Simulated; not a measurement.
# Ir (Fm-3m) as a conductor: channels at the Fermi level, part 2 of 2

Aim: how many channels does Ir (Fm-3m) offer at the Fermi level, and how does that depend on direction?

unnamed code; plane-wave DFT, PBE, fully relativistic PAW files, spin-orbit coupling; ballistic transport by layer matching (Landauer), zero bias.

So far, lead conductance per cell (G₀): step 3 (current along the normal of (100)) 1.84.

## Step 5: Current along the normal of (111)

The cell is set up so that its first two vectors span the (111) plane. A perfect crystal passes every channel, so the count of right-moving states at the Fermi level is the result.

System of this step: Ir. Symmetry: Fm-3m, No. 225, cubic system. The conventional cell has a = 3.831 Å, b = 3.831 Å, c = 3.831 Å, α = 90.00°, β = 90.00°, γ = 90.00°. Nearest to Ir lie 12 Ir at 2.71 Å. built on the (1 1 1) plane.

The input, input.yaml:

```yaml
crystal:
  lattice:
    - [2.7090675001, 0.0, 0.0]
    - [-1.35453375, 2.3461212756, 0.0]
    - [0.0, 0.0, 6.635833054]
  atoms:
    - { symbol: Ir, position: [0.0, 0.0, 0.0] }
    - { symbol: Ir, position: [0.3333333333, 0.6666666667, 0.3333333333] }
    - { symbol: Ir, position: [0.6666666667, 0.3333333333, 0.6666666667] }
hamiltonian:
  xc: pbe
  pseudopotentials: { kind: paw_fr }
scf:
  occupations: { method: fermi_dirac, width: 0.1 }
magnetization:
  noncollinear: true
  spin_orbit: true
kpoints:
  mp_grid: { grid: [17, 17, 6] }
output:
  transmission:
    leads: [[0, 0]]
    kmesh: [30, 30]
    e_range: [-0.27, 0.27]
    de: 0.036
```

The run is started by

```
$ dft run input.yaml --threads 2 --pin off --max-ram 4096MiB --backend cpu --events-out ev --progress --plain --runs-dir out
```

Wall time 2.6 min (2 threads of AMD EPYC 9R45, shared host); peak memory 0.87 GiB; 3.2 min of CPU time.

Numbers from this step:

- free energy: -35901.5278 eV
- energy at zero smearing: -35901.4857 eV
- Fermi energy: 26.08 eV
- cell area: 6.356 Å²
- ballistic conductance of the lead: 1.81e15 S/m²
- estimated errors of the lead's conductance: 0, 6.5, 0 % (band edges, k-mesh, distance from neutral)
- lead conductance per cell: 1.485 G₀

Both spins together. Open channels, zone mean, lead against energy, zero at the Fermi level:

```
energy (eV)  open channels, zone mean, lead
     -0.270                            2.84
     -0.234                            2.91
     -0.198                            2.92
     -0.162                            2.98
     -0.126                            3.06
     -0.090                            3.04
     -0.054                            2.96
     -0.018                            2.98
      0.018                            2.94
      0.054                            2.96
      0.090                            3.04
      0.126                            3.04
      0.162                            3.03
      0.198                            3.11
      0.234                            3.14
      0.270                            3.12
```

Open channels over k1 and k2. At -0.0180 eV from the Fermi level (the log's summary may quote the solved energy on the other side of it), spin spinor.

Ten even steps from '0' (0.00) to '9' (6.00), each cell a mean:
```
566364333333645663332333333233
344366333333465443330133333013
556696338888336855552235335223
335553444444444455533333313333
333333666666666653333333335333
333393666666666666384333333233
333393666666666666647533333013
533393666666666666665573335223
356333666666666666666643366333
445643666666666666666664366344
665493666666666666666666549366
555366356666666666666666635645
333366334666666666666666633465
533363338466666666666666638333
331033333755666666666666639333
333133333357466666666666639333
333353333334336666666666634333
333331333333444555555555534443
533352353335666753377773358665
330033333003334456333333366344
433133333313336645633333356366
653353333335336663453333336346
```
Columns: k1 (b1) from -0.5 to 0.467; rows upwards: k2 (b2) from -0.5 to 0.467.

Spin spinor, k parallel (0, 0); listed up to 1.5 Å⁻¹. The Im kz of the slowest decaying states by energy, zero at the Fermi level:

```
energy (eV)  decay 1 (Å⁻¹)  decay 2 (Å⁻¹)  decay 3 (Å⁻¹)  decay 4 (Å⁻¹)
     -0.270          0.160          0.487          0.578          0.710
     -0.234          0.163          0.495          0.586          0.712
     -0.198          0.166          0.503          0.593          0.713
     -0.162          0.169          0.511          0.600          0.715
     -0.126          0.172          0.518          0.607          0.716
     -0.090          0.175          0.526          0.613          0.717
     -0.054          0.178          0.533          0.619          0.719
     -0.018          0.180          0.539          0.626          0.720
      0.018          0.182          0.546          0.632          0.722
      0.054          0.185          0.552          0.637          0.723
      0.090          0.187          0.559          0.643          0.724
      0.126          0.189          0.565          0.648          0.725
      0.162          0.191          0.570          0.654          0.727
      0.198          0.193          0.576          0.659          0.728
      0.234          0.194          0.582          0.664          0.729
      0.270          0.196          0.587          0.669          0.730
```

Slowest decay crystal 0 over k1 and k2. At -0.0180 eV from the Fermi level (the log's summary may quote the solved energy on the other side of it), spin spinor.

Ten even steps from '0' (0.000) to '9' (0.127), each cell a mean:
```
000000000000000000002000000200
000000000000000000008500000940
000000000000000000001200000210
000000000000000000000000050000
000000000000000000000000000000
000000000000000000000000000100
000000000000000000000000000930
000000000000000000000000000220
000000000000000000000000000000
000000000000000000000000000000
000000000000000000000000000000
000000000000000000000000000000
000000000000000000000000000000
000000000000000000000000000000
005900000000000000000000000000
000400000000000000000000000000
000000000000000000000000000000
000003000000000000000000000000
000002000000000000000000000000
006900000870000000000000000000
000400000040000000000000000000
000000000000000000000000000000
```
Columns: k1 (b1) from -0.5 to 0.467; rows upwards: k2 (b2) from -0.5 to 0.467.

The ballistic conductance of the lead is 1.8e15 S/m², 7.9 % under the 2.0e15 S/m² of the last finished run, no more than the error estimates, leads' steps apart, of 4.6 and 6.5 % together.

## Step 6: Current along the normal of (100), with changed settings

A repeat with a deliberate mistake in the input, to see how the program answers it.

This step: plane-wave DFT, PBE, fully relativistic PAW files, spin-orbit coupling; ballistic transport by layer matching (Landauer), zero bias; changed: output.transmission.de = 1.0, output.transmission.e_range = [-2, 2], scf.max_iter = 75.

System of this step: Ir. Symmetry: Fm-3m, No. 225, cubic system. The conventional cell has a = 3.831 Å, b = 3.831 Å, c = 3.831 Å, α = 90.00°, β = 90.00°, γ = 90.00°. Nearest to Ir lie 12 Ir at 2.71 Å. built on the (1 0 0) plane.

input.yaml, the sections that differ from step 5:

```yaml
crystal:
  lattice:
    - [2.7090675001, 0.0, 0.0]
    - [0.0, 2.7090675001, 0.0]
    - [0.0, 0.0, 3.8312]
  atoms:
    - { symbol: Ir, position: [0.0, 0.0, 0.0] }
    - { symbol: Ir, position: [0.5, 0.5, 0.5] }
scf:
  occupations: { method: fermi_dirac, width: 0.1 }
  max_iter: 75
kpoints:
  mp_grid: { grid: [15, 15, 10] }
output:
  transmission: { leads: [[0, 0]], kmesh: [26, 26], e_range: [-2, 2], de: 1.0 }
# hamiltonian, magnetization: as in step 5
```

It took 47 s on 2 threads; peak memory 0.68 GiB.

Residual by cycle:

cycle, log10 residual and a bar from the least value:
```
        1       -0.3 ##############################
        2       -0.6 #############################
        3       -3.0 #####################
        4       -3.8 ###################
        5       -6.3 ###########
        6       -8.2 #####
        7       -9.8
```

The run finished. A setting was moved off its sound value on purpose, so it serves as a test and not as the result.

The fault put into the input: an energy step too wide for a conductance (output.transmission.de = 1.0 and output.transmission.e_range = [-2, 2]).

## Step 7: Results

```json
{"Sharvin conductance along the normal of (100)": "1.9e15 S/m²", "Sharvin conductance along the normal of (110)": "2.0e15 S/m²", "Sharvin conductance along the normal of (111)": "1.8e15 S/m²"}
```

What this shows: Ir (Fm-3m) conducts ballistically at 1.8 to 2.0×10¹⁵ S/m², above copper's free-electron value, G0 k_F²/4π = 1.14×10¹⁵ S/m² for k_F = 1.36 Å⁻¹. The mean over these directions is 1.9×10¹⁵ S/m²; for a spherical Fermi surface 3/(4 G/A) would give ρλ = 3.9×10⁻¹⁶ Ω m², and narrow wires want a small ρλ. The best direction conducts 8.6 % more than the worst; with an error estimate of up to 6.9 % on each value, that isn't resolved. This Fermi surface has several sheets, so the spherical formula is a guide alone. A ballistic conductance counts channels; it says nothing of how often electrons scatter.

[Logs are printed without paths, hosts, clocks, repeated set-up lines and the standing remarks that a program may print on its own settings, such as how far it seeks lower states.]

[Hosts, paths, dates, database ids (printed as entryN), source tags and the programs' standing remarks are cut or masked in the printed files.]
